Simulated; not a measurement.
# What VRu (Pm-3m) distorts into

Wanted: the energy along a soft mode of VRu (Pm-3m) and the structure at the end.

Calculated with an electronic-structure code; DFT PBEsol, scalar-relativistic, plane waves, PAW; PAW set soft_1.

**1. Starting point**

It takes space group Pm-3m (No. 221, cubic). The conventional cell has a = 2.971 Å, b = 2.971 Å, c = 2.971 Å, α = 90.00°, β = 90.00°, γ = 90.00°. Nearest to V lie 8 Ru at 2.57 Å. Nearest to Ru lie 8 V at 2.57 Å. Farther neighbours are not listed.

**2. Phonons on a q mesh**

The cell comes from relaxations at this level that are not shown. Stability and thermal properties need the whole zone. Linear response on a 4×4×4 q mesh gives force constants as far as a supercell of that size would.

Contents of input.yaml:

```yaml
crystal:
  lattice:
    - [2.9712170202, 0.0, 0.0]
    - [0.0, 2.9712170202, 0.0]
    - [0.0, 0.0, 2.9712170202]
  atoms:
    - { symbol: V, position: [0.5, 0.5, 0.5] }
    - { symbol: Ru, position: [0.0, 0.0, 0.0] }
kpoints:
  mp_grid: { grid: [16, 16, 16] }
hamiltonian:
  xc: pbesol
  pseudopotentials: { kind: paw, paw: { folder: soft_1 }, xc_functional: pbe }
scf:
  occupations: { method: gaussian, width: 0.15 }
output:
  eigenvalues: true
phonons:
  method: dfpt
  qmesh: [4, 4, 4]
  temperatures: { t_max: 1000, t_step: 50 }
  qpath:
    path:
      - [[0.0, 0.0, 0.0], [0.0, 0.5, 0.0], [0.5, 0.5, 0.0], [0.0, 0.0, 0.0], [0.5, 0.5, 0.5], [0.0, 0.5, 0.0]]
      - [[0.5, 0.5, 0.5], [0.5, 0.5, 0.0]]
    npoints: 10
```

Started as:

```sh
> dft run input.yaml --threads 4 --pin off --max-ram 10240MiB --backend cpu --events-out ev --progress --plain --runs-dir out
```

Numbers of over 12 decimals in the logs are rounded to 6 here.

The log of the run:

```text
Engine: dft, aarch64-unknown-linux-gnu
Pseudopotentials: kind: paw
Pseudopotential: V, paw, valence charge 13, recommended cutoff 420 eV (normal), soft_1/V.paw
Pseudopotential: Ru, paw, valence charge 16, recommended cutoff 420 eV (normal), soft_1/Ru.paw
Functional definition: PBEsol
  exchange = pbesol_x
  correlation = pbesol_c
Crystal: 2 atoms, lattice volume = 26.230 Å³
Basis set: ecut = 420 eV, 485 PW (Γ), exchange–correlation on 40×40×40 points (8 copies of the dense FFT grid, shifted against one another)
Bands: 19, of which v1, the nominal top of the filled ones, is band 15 counted from 1 (14 counted from 0)
Symmetry: 48 space group operations
k-points: 165 of 4096
Non-local potential: V, projectors of the file, l = 0: 3, l = 1: 2, l = 2: 3, l = 3: 1
Non-local potential: Ru, projectors of the file, l = 0: 3, l = 1: 2, l = 2: 2, l = 3: 1
PAW form: soft (Blöchl's): semilocal exchange-correlation on the pseudo side does not see the compensation charge
PAW frozen core: V, regenerated for the run's functional, and the local potential with it (the file was generated under x = pbe(κ = 0.804, μ = 0.219515), c = pbe(β = 0.066725))
PAW frozen core: Ru, regenerated for the run's functional, and the local potential with it (the file was generated under x = pbe(κ = 0.804, μ = 0.219515), c = pbe(β = 0.066725))
PAW one-centre angular grid: V, 590 points (default); XC on 64 Gauss nodes
PAW one-centre angular grid: Ru, 590 points (default); XC on 64 Gauss nodes
Initial density: superposition of atomic densities (chi_scale 0.1, normalization cell, long waves kept (reshape's long-wave potential 0.00 eV rms))
Initial wavefunctions: pseudopotential atomic-orbital guess
Functional: x = pbesol(κ = 0.804, μ = 0.123457), c = pbesol(β = 0.046)
SCF iter   1: F=—  HF=-8707.684047 eV  |F-HF|=—  |Δ(HF+E_count)|=         —  Δρ=3.70e-1  dr2=5.68e1  ethr=3.10e-3  ⟨swp⟩=4.9  Hψ=12612  notcnv=0
preconditioner: auto → none  [metal: Δε(μ)=0.029 eV  Ē_g=4.818 eV  σ=0.150 eV  W_gap=0.11  n_scr=6 (ndim 8)  ℏωp=26.1 eV  f_vac=0.000  D(μ)=2.35/eV (n_scr^D=26)  sad-step TF]
SCF iter   2: F=—  HF=-8705.354605 eV  |F-HF|=—  |Δ(HF+E_count)|=    2.33e0  Δρ=3.17e-1  dr2=4.13e1  ethr=3.10e-3  ⟨swp⟩=2.4  Hψ=7307  notcnv=0  defer=2
SCF iter   3: F=—  HF=-8702.502394 eV  |F-HF|=—  |Δ(HF+E_count)|=    2.85e0  Δρ=5.70e-2  dr2=1.08e0  ethr=3.10e-3  ⟨swp⟩=3.0  Hψ=7144  notcnv=0  defer=2
SCF iter   4: F=—  HF=-8702.296090 eV  |F-HF|=—  |Δ(HF+E_count)|=   2.06e-1  Δρ=1.84e-2  dr2=5.68e-2  ethr=3.10e-3  ⟨swp⟩=2.7  Hψ=6544  notcnv=0  defer=2
SCF iter   5: F=—  HF=-8702.293421 eV  |F-HF|=—  |Δ(HF+E_count)|=   2.67e-3  Δρ=1.02e-2  dr2=3.71e-2  ethr=1.96e-4  ⟨swp⟩=2.0  Hψ=6286  notcnv=0  defer=1
SCF iter   6: F=—  HF=-8702.290381 eV  |F-HF|=—  |Δ(HF+E_count)|=   3.04e-3  Δρ=4.44e-3  dr2=7.69e-3  ethr=1.28e-4  ⟨swp⟩=1.0  Hψ=3141  notcnv=0  defer=1
SCF iter   7: F=—  HF=-8702.289748 eV  |F-HF|=—  |Δ(HF+E_count)|=   6.33e-4  Δρ=1.42e-3  dr2=7.82e-4  ethr=2.65e-5  ⟨swp⟩=1.0  Hψ=3135  notcnv=0  defer=1
SCF iter   8: F=—  HF=-8702.289686 eV  |F-HF|=—  |Δ(HF+E_count)|=   6.19e-5  Δρ=2.34e-4  dr2=1.91e-5  ethr=2.70e-6  ⟨swp⟩=1.1  Hψ=3147  notcnv=0  defer=1
SCF iter   9: F=—  HF=-8702.289686 eV  |F-HF|=—  |Δ(HF+E_count)|=   3.18e-7  Δρ=2.84e-5  dr2=1.43e-7  ethr=6.59e-8  ⟨swp⟩=2.1  Hψ=3792  notcnv=0  defer=1
SCF iter  10: F=—  HF=-8702.289689 eV  |F-HF|=—  |Δ(HF+E_count)|=   2.88e-6  Δρ=1.13e-5  dr2=3.53e-8  ethr=4.92e-10  ⟨swp⟩=2.4  Hψ=5271  notcnv=0  defer=2
SCF iter  11: F=—  HF=-8702.289689 eV  |F-HF|=—  |Δ(HF+E_count)|=   5.52e-9  Δρ=4.15e-7  dr2=5.94e-11  ethr=1.22e-10  ⟨swp⟩=2.3  Hψ=4262  notcnv=0  defer=2
SCF iter  12: F=-8702.289689 eV  HF=-8702.289689 eV  |F-HF|=0.00e0  |Δ(HF+E_count)|=  9.09e-12  Δρ=4.70e-8  dr2=2.29e-13  ethr=1.00e-12  ⟨swp⟩=5.2  Hψ=12282  notcnv=0
the search or the solves at the SCF's close seem to have found levels that the self-consistency loop had missed (the run counts 4). By its estimate they hold under 1e-12 electrons; where the run keeps them, the occupations were computed again with them
SCF 1 converged in 12 iterations: F = -8702.289689 eV  dr2 = 2.29e-13
  greatest PAW one-centre occupation: 1.000 electrons in one spin orbital (limit 2), on the V atom at site 0 (counted from 0), in its partial waves of l = 0
phonons: the bands overlap, so this run is a metal and interpolates without the dipole-dipole term. If the crystal is really an insulator or semiconductor, its LO-TO splitting is missing
NSCF: frozen V_eff on 165 k-points
NSCF: frozen V_eff on 405 k-points
DFPT response loops at q = (0, 0, 0) (fractional): preconditioner auto → Kerker (q_TF=auto, 2.774 Å⁻¹) (partly filled bands, converged f_vac=0.000); β = 1.00, the filter's whole step (`scf.mixing.beta` (0.50) is not read by the response loops under this deck's `scf.mixing.preconditioner`; to damp them name `kerker` or `kerker_dos`, under which they read `scf.mixing.beta`, and type it under 1.00, their step now; both keys bind the ground state too); Broyden in place of MSR1
NSCF: frozen V_eff on 2592 k-points
DFPT response loops at q = (0, 0, 0.25) (fractional): mixed as the last ones told, above
NSCF: frozen V_eff on 1458 k-points
DFPT response loops at q = (0, 0, -0.5) (fractional): mixed as the last ones told, above
NSCF: frozen V_eff on 4608 k-points
DFPT response loops at q = (0, 0.25, 0.25) (fractional): mixed as the last ones told, above
NSCF: frozen V_eff on 2592 k-points
DFPT response loops at q = (0, 0.25, -0.5) (fractional): mixed as the last ones told, above
NSCF: frozen V_eff on 1458 k-points
DFPT response loops at q = (0, -0.5, -0.5) (fractional): mixed as the last ones told, above
NSCF: frozen V_eff on 4352 k-points
DFPT response loops at q = (0.25, 0.25, 0.25) (fractional): mixed as the last ones told, above
NSCF: frozen V_eff on 4608 k-points
DFPT response loops at q = (0.25, 0.25, -0.5) (fractional): mixed as the last ones told, above
NSCF: frozen V_eff on 2592 k-points
DFPT response loops at q = (0.25, -0.5, -0.5) (fractional): mixed as the last ones told, above
NSCF: frozen V_eff on 810 k-points
DFPT response loops at q = (-0.5, -0.5, -0.5) (fractional): mixed as the last ones told, above
SCF converged after 12 iterations
Free energy (F): -8702.289689 eV
Harris-Foulkes:  -8702.289689 eV  (|F-HF|=0.00e0)
Internal energy: -8702.255113 eV  (E = F + TS)
E sigma→0 (E₀):  -8702.272401 eV
Entropy (-TS):   -0.034576 eV (-17.288 meV/atom)
Fermi energy:    21.266056 eV
--- Per-component energies (eV) ---
  E_band       = -193.712447
  E_kinetic    = 756.649519
  E_local      = -2216.770153  (includes V_loc(G=0)·N_el)
  E_nonlocal   = 496.448720
  E_hartree    = 813.983018
  E_xc         = -284.380005
  E_vxc        = -361.033742  (∫ρ·V_xc dr)
  E_paw        = -4538.194826  (= ΣΔE_a)
  E_vpaw       = -496.974446  (= ΣTr[D̂ρ^β])
  E_aug_tail   = 0.001614  (compensation charges beyond the density's cutoff)
  E_ewald      = -3730.395977
  E_core_change = 0.402976  (= ΣΔE_core)
  E_smearing   = -0.034576  (= −TS)
  E_closure    = 0.000000  (closes the sum)
  Σ components = -8702.289689   (vs F -8702.289689, Δ=0.00e0)
--- Band table (eV; the first three rows and the last of 165) ---
  k-point 0: bands = [... 11 lower, 19.0792, 19.0792, 19.0792, 21.9167, 21.9167, 23.5880, 23.5880, 23.5880]
  k-point 1: bands = [... 11 lower, 19.0675, 19.0675, 19.1103, 21.8403, 21.9446, 23.4397, 23.4397, 23.5415]
  k-point 2: bands = [... 11 lower, 19.0358, 19.0358, 19.2025, 21.6186, 22.0259, 23.0550, 23.0550, 23.4058]
  k-point 164: bands = [... 11 lower, 19.0136, 19.0136, 19.0136, 21.5618, 21.5618, 22.9113, 22.9113, 30.9428]
--- Phonons (Γ-DFPT): 2 representative perturbations + reference (Σ response iterations 6) ---
  ASR residual: 1.876e-5 → 0.000e0 eV/Å²; symmetrization residual: 1.135e-5 eV/Å²
  ASR residual per site (eV/Å²): 4.95e-6 1.88e-5
  Γ frequencies (cm⁻¹): 0.00 0.00 0.00 90.34 90.34 90.34
--- Phonons (arbitrary-q DFPT): 10 irreducible q on the 4×4×4 mesh ---
  q = [0.0000, 0.0000, 0.0000] (star 1, of the zone-centre solve; hermiticity 2.23e-5, symmetrization 1.25e-11): -0.00 0.00 0.00 90.34 90.34 90.34
  q = [0.0000, 0.0000, 0.2500] (star 6, 4 solved perturbations in 4032 linear systems a pass and spin channel, the states on 1296 of 4096 k-point pairs; hermiticity 2.33e-6, symmetrization 1.26e-12): 83.66 83.66 131.27 162.43 162.43 214.05
  q = [0.0000, 0.0000, -0.5000] (star 3, 4 solved perturbations in 2268 linear systems a pass and spin channel, the states on 729 of 4096 k-point pairs; hermiticity 2.93e-8, symmetrization 9.31e-9): 103.43 103.43 173.41 198.04 198.04 241.87
  q = [0.0000, 0.2500, 0.2500] (star 12, 4 solved perturbations in 7056 linear systems a pass and spin channel, the states on 2304 of 4096 k-point pairs; hermiticity 3.56e-6, symmetrization 4.87e-13): 33.38 78.03 100.46 144.77 216.23 223.01
  q = [0.0000, 0.2500, -0.5000] (star 12, 6 solved perturbations on 1296 of 4096 k-point pairs; hermiticity 1.82e-6, symmetrization 2.77e-7): 22.84 60.15 105.83 173.63 251.54 264.97
  q = [0.0000, -0.5000, -0.5000] (star 3, 4 solved perturbations in 2268 linear systems a pass and spin channel, the states on 729 of 4096 k-point pairs; hermiticity 2.30e-7, symmetrization 1.01e-11): 57.62 57.62 81.58 142.66 270.66 270.66
  q = [0.2500, 0.2500, 0.2500] (star 8, 2 solved perturbations on 2176 of 4096 k-point pairs; hermiticity 2.07e-6, symmetrization 3.08e-13): -72.28 87.43 87.43 220.09 220.09 222.45
  q = [0.2500, 0.2500, -0.5000] (star 12, 4 solved perturbations in 7056 linear systems a pass and spin channel, the states on 2304 of 4096 k-point pairs; hermiticity 9.96e-7, symmetrization 8.26e-8): -26.20 62.58 145.02 206.29 229.09 243.84
  q = [0.2500, -0.5000, -0.5000] (star 6, 4 solved perturbations in 4032 linear systems a pass and spin channel, the states on 1296 of 4096 k-point pairs; hermiticity 1.67e-6, symmetrization 4.72e-8): 118.62 118.62 144.93 188.46 252.29 252.29
  q = [-0.5000, -0.5000, -0.5000] (star 1, 2 solved perturbations on 405 of 4096 k-point pairs; hermiticity 4.91e-9, symmetrization 2.46e-9): 187.39 187.39 187.39 191.00 191.00 191.00
  sum rule: each row above includes the acoustic sum rule's correction from the zone centre's row sums; it moved no ω² by more than (0.22 cm⁻¹)²
  mesh force constants: q→R imaginary residual 4.65e-18; ASR residual 1.876e-5 → 0.000e0 eV/Å²; symmetrization residual 4.441e-15 eV/Å²
  interpolated dispersion: 62 rows × 6 modes
  density of states and harmonic sums: on the 24×24×24 q-mesh, interpolated from the force constants of a 4×4×4 supercell (no non-analytic term)
  largest difference from the sums on the solved wave vectors: F 1.98e-2 eV, S 2.76e-5 and C_V 7.84e-6 eV/K
  zero-point energy: 0.054475 eV/cell   skipped modes (ω ≤ 0): 105, of them read as no rigid motion or as one in doubt: 102 (2.691e-1 modes/cell left out, lowest -72.28 cm⁻¹)   left out of the sums: 4.49e-2 of the cell's modes: C_V's classical limit lies that fraction below 3 k_B per atom; for a crystal, a wire or a layer, F and S can be off by more, and a phonons.interpolated_qmesh denser along its periods is the remedy for the sampling
```

Run time: 7.6 min. Hardware: 4 threads of Arm Neoverse V1, shared host; peak memory 3.1 GiB; 29 min of CPU time.

In the SCF lines HF is the Harris–Foulkes energy and dr2 the Hartree energy of the density residual, in eV; the loop may stop once dr2 is under the threshold and the program's other checks hold. Hψ counts applications of the Hamiltonian.

Numbers from this step:

```
volume per atom                                         : 13.12 Å³
gap on the k-mesh                                       : 0 eV
sum-rule residual before enforcement                    : 1.88e-5 eV/Å²
lowest frequency on the path                            : -72.28 cm⁻¹
point group                                             : m-3m
highest frequency on the path or at a solved wavevector : 270.7 cm⁻¹
highest optical mode at the zone centre (no LO-TO term) : 90.34 cm⁻¹
lowest optical zone-centre mode                         : 90.34 cm⁻¹
lowest mode on the q mesh (acoustic modes at Γ apart)   : -72.28 cm⁻¹
```

Frequencies (cm⁻¹) solved at each irreducible wavevector; negative means imaginary. Frequencies by wavevector, by row:

```tsv
q in reciprocal lattice units	star	mode 1	mode 2	mode 3	mode 4	mode 5	mode 6
0 0 0	1	0	0	0	90.3	90.3	90.3
0 0 0.25	6	83.7	83.7	131.3	162.4	162.4	214.1
0 0 -0.5	3	103.4	103.4	173.4	198	198	241.9
0 0.25 0.25	12	33.4	78	100.5	144.8	216.2	223
0 0.25 -0.5	12	22.8	60.1	105.8	173.6	251.5	265
0 -0.5 -0.5	3	57.6	57.6	81.6	142.7	270.7	270.7
0.25 0.25 0.25	8	-72.3	87.4	87.4	220.1	220.1	222.4
0.25 0.25 -0.5	12	-26.2	62.6	145	206.3	229.1	243.8
0.25 -0.5 -0.5	6	118.6	118.6	144.9	188.5	252.3	252.3
-0.5 -0.5 -0.5	1	187.4	187.4	187.4	191	191	191
```

Interpolated from a 4×4×4 q mesh. The phonon branches at the labelled points (cm⁻¹):

```tsv
point	branch 1	branch 2	branch 3	branch 4	branch 5	branch 6
Γ	0	0	0	90	90	90
halfway	84	84	131	162	162	214
X	103	103	173	198	198	242
halfway	23	60	106	174	252	265
M	58	58	82	143	271	271
halfway	33	78	100	145	216	223
Γ	0	0	0	90	90	90
halfway	-72	87	87	220	220	222
R	187	187	187	191	191	191
halfway	-26	63	145	206	229	244
X	103	103	173	198	198	242
jump to R	187	187	187	191	191	191
halfway	119	119	145	188	252	252
M	58	58	82	143	271	271
```

The phonon branches as a text plot (rows in cm⁻¹):

```
    264 |          ********                                   ***
    249 |        ***      ***                       *****   **
    235 |    **** *        **            ***      *****  * *
    221 |   *                *         ******    **    *
    206 |        *                     *     *  ********* *
    192 |     *****           *               ***       ******
    178 |    * **  *           *     **      *   **      ***
    164 |  ** *  *  **         *            *   *  *        * **
    149 |    *        ********  *   *        *   *  *   *  * *  *
    135 | * *                 ***          *     *   *      *
    121 |  *                    *           *     *   *      *
    106 |**    ******      ***** * *     **       *    ***    *
     92 |* * **  *   ** ***   *   * *   *          *    *     ***
     78 |   *      *   *     * **      *   *                   *
     63 | **      *    *           * **            **  *        *
     49 |           *** ** ** ****  *                 *
     35 |**        * *    ****   * *                 **
     21 |*          *    *       *
      6 |                         *
     -8 |                 *
    -22 |                                           *
    -37 |                                **          *
    -51 |                              *
    -65 |                               *
         Γ      X      M          Γ            R        X|R     M
```

Symmetry leaves 10 wavevectors to solve. The lowest mode among them, the acoustic zeros apart, lies at q = (0.25, 0.25, 0.25) and is imaginary, 72.3i cm⁻¹, so the energy falls along it.

**3. The mode frozen in, largest atomic shift 0 Å**

The mode followed lies at q = (0.25, 0.25, -0.5) with frequency 26.2i cm⁻¹, one of the unstable modes though not the softest. At small amplitude the distorted cell has space group no. 63 by a symmetry search on the positions. The undistorted cell that holds it gives the zero of energy on the same k mesh.

System of this step: VRu. The structure is cubic, space group Pm-3m (No. 221). Conventional cell: a = 2.971 Å, b = 2.971 Å, c = 2.971 Å, α = 90.00°, β = 90.00°, γ = 90.00°. V has 8 Ru at 2.57 Å nearest. Nearest to Ru lie 8 V at 2.57 Å. Farther neighbours are not listed.

Contents of input.yaml:

```yaml
crystal:
  lattice:
    - [-2.9712170202, 2.9712170202, 0.0]
    - [-2.9712170202, -2.9712170202, -2.9712170202]
    - [-2.9712170202, -2.9712170202, 2.9712170202]
  atoms:
    - { symbol: V, position: [0.5, 0.25, 0.75] }
    - { symbol: V, position: [0.0, 0.0, 0.5] }
    - { symbol: V, position: [0.5, 0.75, 0.25] }
    - { symbol: V, position: [0.0, 0.5, 0.0] }
    - { symbol: Ru, position: [0.0, 0.0, 0.0] }
    - { symbol: Ru, position: [0.5, 0.75, 0.75] }
    - { symbol: Ru, position: [0.0, 0.5, 0.5] }
    - { symbol: Ru, position: [0.5, 0.25, 0.25] }
kpoints:
  mp_grid: { grid: [8, 8, 8] }
hamiltonian:
  xc: pbesol
  pseudopotentials: { kind: paw, paw: { folder: soft_1 }, xc_functional: pbe }
scf:
  occupations: { method: gaussian, width: 0.15 }
output:
  forces: true
  stress: true
  eigenvalues: true
```

The log of the run:

```text
[...]
Crystal: 8 atoms, lattice volume = 104.921 Å³
Basis set: ecut = 420 eV, 2045 PW (Γ), exchange–correlation on 60×72×72 points (8 copies of the dense FFT grid, shifted against one another)
Bands: 70, of which v1, the nominal top of the filled ones, is band 58 counted from 1 (57 counted from 0)
Symmetry: 32 space group operations
[...]
k-points: 105 of 512
[...]
k-point 0: bands = [... 54 lower, 21.4654, 21.5350, 21.5350, 21.5932, 21.8618, 21.8618, 21.9153, 21.9164, ... 8 higher]
  k-point 1: bands = [... 54 lower, 21.0480, 21.4678, 21.4765, 21.6106, 21.6471, 21.7730, 21.8426, 21.9148, ... 8 higher]
  k-point 2: bands = [... 54 lower, 20.2879, 20.7288, 21.3823, 21.5798, 21.6198, 21.6605, 21.7726, 21.8969, ... 8 higher]
  k-point 104: bands = [... 54 lower, 19.5609, 19.5609, 20.3318, 20.3318, 20.8498, 20.8498, 20.8512, 20.8512, ... 8 higher]
[key lines of the parts left out:]
SCF converged after 9 iterations
Free energy (F): -34809.155478 eV
Fermi energy:    21.267141 eV
P = ⅓ Tr σ = 0.0210 GPa (0.210 kbar)
```

Run time: 16 s. Hardware: 4 threads; peak memory 0.86 GiB.

This run has no spin polarisation, although V can carry a moment.

This step gave:

```yaml
pressure: 0.02105 GPa
energy_from_the_undistorted_cell: 0 meV/atom
```

**4. The mode frozen in, largest atomic shift 0.04 Å**

The atoms are moved along the unstable eigenvector, the largest shift by 0.04 Å, with the cell fixed.

input.yaml, the sections that differ from step 3:

```yaml
crystal:
  lattice:
    - [-2.9712170202, 2.9712170202, 0.0]
    - [-2.9712170202, -2.9712170202, -2.9712170202]
    - [-2.9712170202, -2.9712170202, 2.9712170202]
  atoms:
    - { symbol: V, position: [0.5, 0.2547597114, 0.7547597114] }
    - { symbol: V, position: [0.0, -0.0047597114, 0.4952402886] }
    - { symbol: V, position: [0.5, 0.7452402886, 0.2452402886] }
    - { symbol: V, position: [0.0, 0.5047597114, 0.0047597114] }
    - { symbol: Ru, position: [0.0, 0.0036101419, -0.0036101419] }
    - { symbol: Ru, position: [0.5, 0.7536101419, 0.7463898581] }
    - { symbol: Ru, position: [0.0, 0.4963898581, 0.5036101419] }
    - { symbol: Ru, position: [0.5, 0.2463898581, 0.2536101419] }
# kpoints, hamiltonian, scf, output: as in step 3
```

The log of the run:

```text
[...]
Crystal: 8 atoms, lattice volume = 104.921 Å³
Basis set: ecut = 420 eV, 2045 PW (Γ), exchange–correlation on 60×72×72 points (8 copies of the dense FFT grid, shifted against one another)
Bands: 70, of which v1, the nominal top of the filled ones, is band 58 counted from 1 (57 counted from 0)
Symmetry: 8 space group operations
[...]
k-points: 105 of 512
[...]
k-point 0: bands = [... 54 lower, 21.4610, 21.5313, 21.5418, 21.5908, 21.7812, 21.8383, 21.9137, 21.9388, ... 8 higher]
  k-point 1: bands = [... 54 lower, 21.0448, 21.4590, 21.4759, 21.5823, 21.6477, 21.7622, 21.8484, 21.8888, ... 8 higher]
  k-point 2: bands = [... 54 lower, 20.2866, 20.7240, 21.3587, 21.5712, 21.6074, 21.6776, 21.7777, 21.8642, ... 8 higher]
  k-point 104: bands = [... 54 lower, 19.5801, 19.5801, 20.3250, 20.3250, 20.8317, 20.8317, 20.8511, 20.8511, ... 8 higher]
[key lines of the parts left out:]
SCF converged after 9 iterations
Free energy (F): -34809.155586 eV
Fermi energy:    21.257410 eV
P = ⅓ Tr σ = 0.0878 GPa (0.878 kbar)
```

The job ended after 14 s (4 threads; peak memory 0.86 GiB).

This step gave:

* pressure: 0.08785 GPa
* energy from the undistorted cell: -0.151 meV/atom

The energy, extrapolated to zero smearing, is -0.15 meV/atom against the undistorted cell.

The run ends at a pressure of 0.09 GPa, with forces up to 0.015 eV/Å.

(Continued in part 2 of 2.)

[Logs are printed without paths, hosts, clocks, repeated set-up lines and the standing remarks that a program may print on its own settings, such as how far it seeks lower states.]

[Hosts, paths, dates, database ids (printed as entryN), source tags and the programs' standing remarks are cut or masked in the printed files.]
